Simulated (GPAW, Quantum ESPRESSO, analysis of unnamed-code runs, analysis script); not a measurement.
Records of electronic-structure calculations.

## B_Al in AlP (F-43m): levels and formation energies (GPAW)

The cell holds 54 atoms: 26 Al, 27 P and 1 B. Its edges and angles: a = 11.598 Å, b = 11.598 Å, c = 11.598 Å, α = 60.0°, β = 60.0°, γ = 60.0°. It derives from AlP (space group F-43m). Nearest the centre at fractional (0.333, 0.667, 0.667): B35 at 0.01 Å, P36 at 2.06 Å, P30 at 2.08 Å, P34 at 2.08 Å, P18 at 2.08 Å, Al31 at 3.80 Å, Al51 at 3.80 Å, Al47 at 3.80 Å. The cell carries charge +1.

| Quantity | Value |
| --- | --- |
| method | GPAW plane-wave PAW DFT, PBEsol; relaxation of all atoms of a defect supercell at fixed charge in a uniform background (and 4 further levels or steps) |
| program | GPAW 26.7.0 and analysis script |
| settings of one run | k points one point (1/4, 1/4, 1/4), mode pw, nbands 116, convergence density: 1e-05, forces: 0.001, cutoff 550 eV, ecut scale 550, cell from relaxed with Quantum ESPRESSO at this level in an earlier run |
| cost | 6 runs, 71 min in all on 4 MPI ranks of Arm Neoverse V1, shared host (the runs of this entry) |
| notes | The cell carries charge +1 in a uniform background. Of the steps between neighbouring charges, (+1/0) (-0.24 eV) and (0/−1) (1.81 eV) lie outside the gap. Where such a step puts a carrier into a host band, it costs more at these k-points than at the band edge (no band-filling term is applied), and its value means little; where the carrier stays bound, the too small gap or a large relaxation puts the step outside. Limits: PBEsol makes the gap too small and tends to spread out bound carriers; force components of up to 0.20 eV/Å remain in a run at the final settings. |
| gap of the host | 1.45 eV |
| formation energy at charge 0, Fermi level at the valence top, the exchanged atoms from their elements | 1.75 eV |

With GPAW, B_Al has no stable level inside the gap between charges −1 and +1 (the lowest state changes at (+1/0) -0.24 and (0/−1) 1.81 eV), in a gap of 1.45 eV. The largest correction, 0.124 eV at charge −1, is 0.186 eV from the point charge and -0.063 eV from the shift.

[Hosts, paths, dates, database ids (printed as entryN), source tags and the programs' standing remarks are cut or masked in the printed files.]

[This study's Quantum ESPRESSO runs used version 7.5.]
